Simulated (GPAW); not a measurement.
# S K-edge XANES of NaTiS2 (P-3m1), part 2 of 3

Aim: the near-edge shape at the S K edge of NaTiS2 (P-3m1), and what the core hole does to it.

GPAW 26.7.0; X-ray absorption from dipole matrix elements to empty bands, plane-wave PAW LDA.

So far. Step 2 (The field without a hole): The mesh shows no gap, so the system is treated as a metal and the core electron is put at the Fermi level (neutral cell). Step 3 (Spectrum without a core hole, S atom 2): Main maxima below 24 eV (height): 0.7 eV (0.92), 2.4 eV (1.67), 4.7 eV (0.95), 8.9 eV (1.50), 13.3 eV (1.14) and 20.4 eV (0.97).

## 5. Spectrum with XCH, S atom 2

The holes are 6.7 Å apart. In GPAW the data set carries the hole's charge, so charge=0 means a charged cell and charge=-1 a neutral one. The excited electron is kept in the cell, where it fills the lowest empty states and screens the hole. After the field has converged, empty bands are computed with the density fixed and the dipole matrix elements are summed.

Contents of xas.py:

```python
import numpy as np
from ase import Atoms
from ase.parallel import parprint, paropen
from gpaw import GPAW, PW, FermiDirac, Mixer, MixerDif, setup_paths
from gpaw.test import gen
setup_paths.insert(0, '.')
gen('S', name='fch1s', xcname='LDA', corehole=(1, 0, 1), write_xml=True)
from gpaw.mpi import world
world.barrier()

atoms = Atoms('Ti4S8Na4',
    cell=[[0, 0, 6.72081712],
     [7.11476435, 0, 0],
     [-3.55738217, 6.16156667, 0]],
    scaled_positions=[[0, 0, 0],
     [0, 0, 0.5],
     [0, 0.5, 0],
     [0, 0.5, 0.5],
     [0.21105754, 0.16666667, 0.33333333],
     [0.21105754, 0.16666667, 0.83333333],
     [0.21105754, 0.66666667, 0.33333333],
     [0.21105754, 0.66666667, 0.83333333],
     [0.78894246, 0.33333333, 0.16666667],
     [0.78894246, 0.33333333, 0.66666667],
     [0.78894246, 0.83333333, 0.16666667],
     [0.78894246, 0.83333333, 0.66666667],
     [0.5, 0, 0],
     [0.5, 0, 0.5],
     [0.5, 0.5, 0],
     [0.5, 0.5, 0.5]],
    pbc=True)
atoms.calc = calc = GPAW(legacy_gpaw=True, mode=PW(500), xc='LDA', setups={4: 'fch1s'},
    kpts={'size': (4, 4, 4), 'gamma': True}, occupations=FermiDirac(0.1),
    charge=-1, mixer=Mixer(0.1, 5, 50), maxiter=150,
    convergence={'density': 0.0001}, txt='scf.txt')
energy = atoms.get_potential_energy() + calc.get_reference_energy()
ef = calc.get_fermi_level()
out = dict(energy=energy, fermi=ef, forces=atoms.get_forces().tolist())
parprint(f'all-electron energy {energy:.4f} eV, Fermi level {ef:.4f} eV')
ev = np.array([[calc.get_eigenvalues(k, s) for k in range(len(calc.get_ibz_k_points()))] for s in range(calc.get_number_of_spins())])
out['homo'], out['lumo'], out['counts'] = ev[ev < ef].max(), ev[ev > ef].min(), sorted(set((ev < ef).sum((0, 2)).tolist()))
out['filled'] = (ev[:, 0] < ef).sum(1).tolist()

from ase.units import Ha
from gpaw.xas import dipole_matrix_elements
nb = int(calc.get_number_of_electrons() / 2) + 198
top, nb = nb, nb + 8 + nb // 12
nscf = calc.fixed_density(kpts={'size': (5, 5, 5), 'gamma': True}, nbands=nb,
    convergence={'bands': top, 'eigenstates': 1e-5}, maxiter=60, txt='nscf.txt')
cell = atoms.cell.array
ops = [cell.T @ U.T @ np.linalg.inv(cell.T) for U in nscf.wfs.kd.symmetry.op_scc]
E = np.arange(-6, 34, 0.1)
fwhm = np.interp(E, [4, 25], [0.9, 3.5])
Y, X, zero, highest = 0, 0, 1e9, 1e9
for spin in range(nscf.get_number_of_spins()):
    wfs = nscf.wfs
    A = dipole_matrix_elements(wfs.setups[4])
    eps = np.zeros((wfs.kd.nibzkpts, nb))
    d = np.zeros((3, A.shape[1], wfs.kd.nibzkpts, nb), complex)
    for kpt in wfs.kpt_u:
        if kpt.s == spin and 4 in kpt.P_ani:
            eps[kpt.k] = kpt.eps_n * Ha
            d[:, :, kpt.k] = (kpt.weight * wfs.nspins / 2) ** 0.5 * np.inner(A, kpt.P_ani[4])
    world.sum(eps)
    world.sum(d)
    T = np.einsum('amkn,bmkn->abkn', d, d.conj()).real
    T = sum(np.einsum('ai,ijkn,bj->abkn', R, T, R) for R in ops) / len(ops)
    empty = eps > ef
    zero, highest = min(zero, eps[empty].min()), min(highest, eps[:, top - 1].min())
    lines = [(eps, T, empty)] if spin == 0 else lines + [(eps, T, empty)]
for eps, T, empty in lines:
    f = np.einsum('aakn->akn', T).reshape(3, -1)
    x = eps.ravel() - zero
    w = np.interp(x, E, fwhm) / 2.35482
    g = np.exp(-0.5 * ((E[:, None] - x) / w) ** 2) / (w * (2 * np.pi) ** 0.5)
    Y = Y + (f * empty.ravel()) @ g.T
    X = X + (f * ~empty.ravel()) @ g.T
out.update(E=E.round(2).tolist(), xas=Y.tolist(), xes=X.tolist(), zero=zero, valid=highest - zero, nk=len(eps), nb=nb)
for i in range(0, len(E), 10):
    parprint(f'{E[i]:7.2f}', *(f'{v:10.3e}' for v in Y[:, i]))
import json
with paropen('out.json', 'w') as f:
    json.dump(out, f)
```

On the command line:

```sh
$ OMP_NUM_THREADS=1 mpirun -n 4 gpaw python xas.py
```

Numbers of over 12 decimals in the logs are rounded to 6 here.

Output:

```text
Input parameters:
  charge: -1
  convergence: {density: 0.0001}
  kpts: {gamma: True,
         size: (4, 4, 4)}
  maxiter: 150
  mixer: {backend: pulay,
          beta: 0.1,
          method: separate,
          nmaxold: 5,
          weight: 50}
  mode: {ecut: 500.0,
         name: pw}
  occupations: {fixmagmom: False,
                name: fermi-dirac,
                width: 0.1}
  setups: {4: fch1s}

Initialize ...

[... PAW data sets ...]

Reference energy: -194402.272096  # eV

Spin-paired calculation

[... convergence settings ...]
Symmetries present (total): 1
  [... symmetry matrices ...]

64 k-points: 4 x 4 x 4 Monkhorst-Pack grid + [1/8,1/8,1/8]
36 k-points in the irreducible part of the Brillouin zone
       k-points in crystal coordinates                weights
   0:     0.00000000    0.00000000    0.00000000          1/64
   1:     0.00000000    0.00000000    0.25000000          2/64
   2:     0.00000000    0.00000000    0.50000000          1/64
   3:     0.00000000    0.25000000   -0.25000000          2/64
   4:     0.00000000    0.25000000    0.00000000          2/64
   5:     0.00000000    0.25000000    0.25000000          2/64
   6:     0.00000000    0.25000000    0.50000000          2/64
   7:     0.00000000    0.50000000    0.00000000          1/64
   8:     0.00000000    0.50000000    0.25000000          2/64
   9:     0.00000000    0.50000000    0.50000000          1/64
          ...
  35:     0.50000000    0.50000000    0.50000000          1/64

Wave functions: Plane wave expansion
  Cutoff energy: 500.000 eV
  Number of coefficients (min, max): 7440, 7504
  Pulay-stress correction: 0.000000 eV/Ang^3 (de/decut=0.000000)
  Using FFTW library
  Wavefunction extrapolation:
    Improved wavefunction reuse through dual PAW basis

Occupation numbers: Fermi-Dirac:
  width: 0.1000  # eV

Eigensolver
   Davidson(niter=2)

Densities:
  Coarse grid: 35*40*40 grid
  Fine grid: 70*80*80 grid
  Total Charge: 0.000000

Density mixing:
  Method: separate
  Backend: pulay
  Linear mixing parameter: 0.1
  old densities: 5
  Width of damping distribution: 1.1
  Damping of long wavelength oscillations: 50

[... Hamiltonian set-up ...]
Number of atoms: 16
Number of atomic orbitals: 112
Number of bands in calculation: 79
Number of valence electrons: 125
Bands to converge: occupied

... initialized

Initializing position-dependent things.

Density initialized from atomic densities
Creating initial wave functions:
  79 bands from LCAO basis set

              S        S

                S        S
         Na       Na
           S       S
           Na       Na
             S       S
         Ti       Ti

           Ti       Ti

Atomic positions and initial magnetic moments

Positions:
   0 Ti     0.000000    0.000000    0.000000    ( 0.0000,  0.0000,  0.0000)
   1 Ti    -1.778691    3.080783    0.000000    ( 0.0000,  0.0000,  0.0000)
   2 Ti     3.557382    0.000000    0.000000    ( 0.0000,  0.0000,  0.0000)
   3 Ti     1.778691    3.080783    0.000000    ( 0.0000,  0.0000,  0.0000)
   4 S      0.000000    2.053856    1.418479    ( 0.0000,  0.0000,  0.0000)
   5 S     -1.778691    5.134639    1.418479    ( 0.0000,  0.0000,  0.0000)
   6 S      3.557382    2.053856    1.418479    ( 0.0000,  0.0000,  0.0000)
[...]
13 Na    -1.778691    3.080783    3.360409    ( 0.0000,  0.0000,  0.0000)
  14 Na     3.557382    0.000000    3.360409    ( 0.0000,  0.0000,  0.0000)
  15 Na     1.778691    3.080783    3.360409    ( 0.0000,  0.0000,  0.0000)

Unit cell:
           periodic     x           y           z      points  spacing
  1. axis:    yes    0.000000    0.000000    6.720817    35     0.1920
  2. axis:    yes    7.114764    0.000000    0.000000    40     0.1540
  3. axis:    yes   -3.557382    6.161567    0.000000    40     0.1540

  Lengths:   6.720817   7.114764   7.114764
  Angles:  120.000000  90.000000  90.000000

Effective grid spacing dv^(1/3) = 0.1739

iter:   1  -111.646179
iter:   2  -109.556923   -0.66  -1.24
iter:   3  -108.228012   -1.53  -1.32
iter:   4  -107.332128   -1.08  -1.40
iter:   5  -107.641968   -1.89  -1.56
iter:   6  -107.218252   -1.81  -1.58
iter:   7  -107.440284   -1.55  -1.86
iter:   8  -107.260698   -2.08  -1.93
iter:   9  -107.241320   -2.55  -2.29
iter:  10  -107.195633   -3.17  -2.25
iter:  11  -107.192486c  -3.77  -2.69
iter:  12  -107.192362c  -4.13  -2.82
iter:  13  -107.191621c  -4.75  -3.03
iter:  14  -107.191552c  -5.38  -3.32
iter:  15  -107.191485c  -5.80  -3.36
iter:  16  -107.191409c  -6.11  -3.50
iter:  17  -107.191393c  -5.93  -3.64
iter:  18  -107.191311c  -6.39  -3.95
iter:  19  -107.191371c  -6.69  -4.11c
iter:  20  -107.191357c  -7.43c -4.37c

Converged after 20 iterations.

Dipole moment: (-0.051830, -0.225718, -0.375144) |e|*Ang

Energy contributions relative to reference atoms: (reference = -194402.272096)

Kinetic:        +90.538232
Potential:      -96.855592
External:        +0.000000
XC:            -100.310447
Entropy (-ST):   -0.338115
Local:           -0.394493
SIC:             +0.000000
--------------------------
Free energy:   -107.360414
Extrapolated:  -107.191357

Showing only first 2 kpts
 Kpt  Band  Eigenvalues  Occupancy
  0    60      5.39453    1.99593
  0    61      5.48848    1.98962
  0    62      5.48849    1.98961
  0    63      6.03443    0.89827

  1    60      5.53521    1.98348
  1    61      5.83151    1.72236
  1    62      5.91564    1.45571
[...]
Fermi level: 6.01402

No gap
No difference between direct/indirect transitions

Forces in eV/Ang:
  0 Ti   -0.00000   -0.81602   -0.53986
  1 Ti   -0.70668    0.40802   -0.53985
  2 Ti   -0.00000   -0.00000   -0.03732
  3 Ti    0.70666    0.40801   -0.53981
  4 S    -0.00004   -0.00005    0.41283
  5 S     0.00774    0.00444   -0.11245
  6 S     0.00003   -0.00893   -0.11246
[...]
13 Na   -0.15399    0.08890    0.13268
 14 Na    0.00000   -0.00000    0.01815
 15 Na    0.15399    0.08890    0.13268
Scalar-relativistic atomic LDA calculation for S (Sulfur, Z=16)
Core hole in 1s state (1s occupation: 1.0)
450 radial gridpoints.
|------------------------------------------------|
|------------------------------------------------|
[... the atom generator's iteration count ...]

Energy contributions:
-------------------------
Kinetic:     +307.027779
XC:           -20.036781
Potential:   -593.463960
-------------------------
Total:       -306.472962

state      eigenvalue         ekin         rmax
-----------------------------------------------
1s^1.0 :   -94.587655   125.271961        0.063
2s^2.0 :    -9.346963    20.537295        0.374
2p^6.0 :    -7.528664    20.376522        0.303
3s^2.0 :    -1.141348     3.532854        1.290
3p^4.0 :    -0.722112     2.839097        1.384
-----------------------------------------------
(units: Bohr and Hartree)

Generating PAW setup
Kinetic energy of the core from tauc = 289.375410
Cutoffs:
rc(s)=1.840
rc(p)=1.850
rc(d)=1.700
rc(vbar)=1.720
rc(comp)=1.430
rc(nct)=1.850

Kinetic energy of the core states: 288.605682
Charge: 1.0
Core electrons: 9.0
Valence electrons: 6.0
Pseudo-core charge: 0.024693
Shape function alpha=4.890
Pseudo-electron charge 6.344591
state    eigenvalue         norm
--------------------------------
3s(2) :    -1.141348     1.235204
*s    :    -0.141348
3p(4) :    -0.722112     0.962372
*p    :     0.277888
*d    :     0.000000
--------------------------------

Diagonalizing with gridspacing h=0.050

state   all-electron     PAW
-------------------------------
3s:      -1.141348    -1.142157
3p:      -0.722112    -0.722797
*d:                   -0.153507
*f:                   -0.016109
-------------------------------
all-electron energy -194509.4635 eV, Fermi level 6.0140 eV
[...]
31.00  2.782e-06  2.782e-06  2.218e-06
  32.00  3.375e-06  3.375e-06  2.555e-06
  33.00  3.691e-06  3.691e-06  2.892e-06
```

The job ended after 20 min (4 MPI ranks of Arm Neoverse V2, shared host; peak memory 1.3 GiB).

The S K spectrum, S atom 2, excited-electron core hole (neutral cell) (energy from the lowest empty level; intensity scaled to a mean of 1 over the first 20 eV; polarised curves are means over the symmetry-equivalent atoms):

```
E (eV)  isotropic  ε ⊥ c  ε ∥ c
  -2.0       0.00   0.00   0.00
  -1.0       0.00   0.00   0.00
   0.0       0.41   0.46   0.32
   1.0       0.69   0.78   0.51
   2.0       1.35   1.56   0.92
   3.0       0.43   0.26   0.77
   4.0       1.10   0.59   2.13
   5.0       1.02   0.93   1.22
   6.0       1.20   1.31   0.98
   7.0       1.26   1.45   0.87
   8.0       1.50   1.72   1.04
   9.0       1.43   1.59   1.10
  10.0       1.12   1.18   1.01
  11.0       0.96   0.84   1.21
  12.0       0.98   0.70   1.53
  13.0       0.99   0.77   1.44
  14.0       0.89   0.87   0.93
  15.0       0.82   0.91   0.64
  16.0       0.81   0.89   0.65
  17.0       0.84   0.87   0.79
  18.0       0.90   0.88   0.92
  19.0       0.95   0.96   0.95
  20.0       0.97   1.00   0.90
  21.0       0.90   0.90   0.88
  22.0       0.80   0.77   0.87
  23.0       0.74   0.70   0.80
  24.0       0.71   0.71   0.73
  25.0       0.72   0.74   0.68
  26.0       0.73   0.75   0.67
  27.0       0.72   0.73   0.68
  28.0       0.71   0.71   0.69
  29.0       0.73   0.74   0.71
  30.0       0.82   0.86   0.76
  31.0       1.00   1.07   0.86
  32.0       1.20   1.30   0.99
```

Main maxima below 24 eV (height): 0.6 eV (0.77), 2.0 eV (1.35), 4.1 eV (1.12), 8.4 eV (1.53), 12.6 eV (1.00) and 19.7 eV (0.97). 

The total-energy difference is 2473.58 eV. One term is added: -16.82 eV, since the hole is spin-paired here and a spin-polarised one costs that much less in the free atom (computed apart). The photon energy is then 2456.76 eV. The functional leaves an error in such absolute values: in the free atom LDA prices this hole 9.1 eV below PBE (computed apart), and PBE is itself good to a few eV.

## 6. Supercell without a hole, the energy reference

The cell and mesh change for the next run, so it gets a reference energy of its own.

Contents of scf.py:

```python
import numpy as np
from ase import Atoms
from ase.parallel import parprint, paropen
from gpaw import GPAW, PW, FermiDirac, Mixer, MixerDif, setup_paths
from gpaw.test import gen
setup_paths.insert(0, '.')
gen('S', name='nch1s', xcname='LDA', corehole=(1, 0, 0), write_xml=True)
from gpaw.mpi import world
world.barrier()

atoms = Atoms('Ti2S4Na2',
    cell=[[3.55738217, 0, 0],
     [-1.77869109, 3.08078333, 0],
     [0, 0, 13.44163425]],
    scaled_positions=[[0, 0, 0],
     [0, 0, 0.5],
     [0.33333333, 0.66666667, 0.10552877],
     [0.33333333, 0.66666667, 0.60552877],
     [0.66666667, 0.33333333, 0.39447123],
     [0.66666667, 0.33333333, 0.89447123],
     [0, 0, 0.25],
     [0, 0, 0.75]],
    pbc=True)
atoms.calc = calc = GPAW(legacy_gpaw=True, mode=PW(500), xc='LDA', setups={2: 'nch1s'},
    kpts={'size': (8, 8, 2), 'gamma': True}, occupations=FermiDirac(0.1),
    charge=0, mixer=Mixer(0.1, 5, 50), maxiter=150,
    convergence={'density': 0.0001}, txt='scf.txt')
energy = atoms.get_potential_energy() + calc.get_reference_energy()
ef = calc.get_fermi_level()
out = dict(energy=energy, fermi=ef, forces=atoms.get_forces().tolist())
parprint(f'all-electron energy {energy:.4f} eV, Fermi level {ef:.4f} eV')
ev = np.array([[calc.get_eigenvalues(k, s) for k in range(len(calc.get_ibz_k_points()))] for s in range(calc.get_number_of_spins())])
out['homo'], out['lumo'], out['counts'] = ev[ev < ef].max(), ev[ev > ef].min(), sorted(set((ev < ef).sum((0, 2)).tolist()))
out['filled'] = (ev[:, 0] < ef).sum(1).tolist()
import json
with paropen('out.json', 'w') as f:
    json.dump(out, f)
```

On the command line:

```sh
$ OMP_NUM_THREADS=1 mpirun -n 4 gpaw python scf.py
```

Output:

```text
Input parameters:
  convergence: {density: 0.0001}
  kpts: {gamma: True,
         size: (8, 8, 2)}
  maxiter: 150
  mixer: {backend: pulay,
          beta: 0.1,
          method: separate,
          nmaxold: 5,
          weight: 50}
  mode: {ecut: 500.0,
         name: pw}
  occupations: {fixmagmom: False,
                name: fermi-dirac,
                width: 0.1}
  setups: {2: nch1s}

Initialize ...

[...]
--------------------------------
3s(2) :    -0.634959     1.191395
*s    :     0.365041
3p(4) :    -0.261139     0.997058
*p    :     0.738861
*d    :     0.000000
--------------------------------

Diagonalizing with gridspacing h=0.050

state   all-electron     PAW
-------------------------------
3s:      -0.634959    -0.635587
3p:      -0.261139    -0.261554
*d:                    0.043150
*f:                    0.074695
-------------------------------
all-electron energy -98491.5225 eV, Fermi level 5.7937 eV
[key lines of the parts left out:]
Converged after 15 iterations.
Dipole moment: (-0.000000, 0.000000, -0.000000) |e|*Ang
Free energy:    -47.957884
Fermi level: 5.79372
```

It took 43 s on 4 MPI ranks; peak memory 0.29 GiB; 2.9 min of CPU time.

(Part 2 of 3 ends here.)

[Banner, clock and machine lines of the logs are left out without a mark of their own.]

[Logs are printed without paths, hosts, clocks, repeated set-up lines and the standing remarks that a program may print on its own settings, such as how far it seeks lower states.]

[Hosts, paths, dates, database ids (printed as entryN), source tags and the programs' standing remarks are cut or masked in the printed files.]

[Lists of maxima count a maximum above −3 eV only where it reaches 4 % of the highest in the window and stands out from its surroundings by 2 % of it (1.5 % where it reaches 55 %); shoulders and weaker maxima are passed over, and of the rest the first, up to two pre-edge ones and the few strongest are named.]
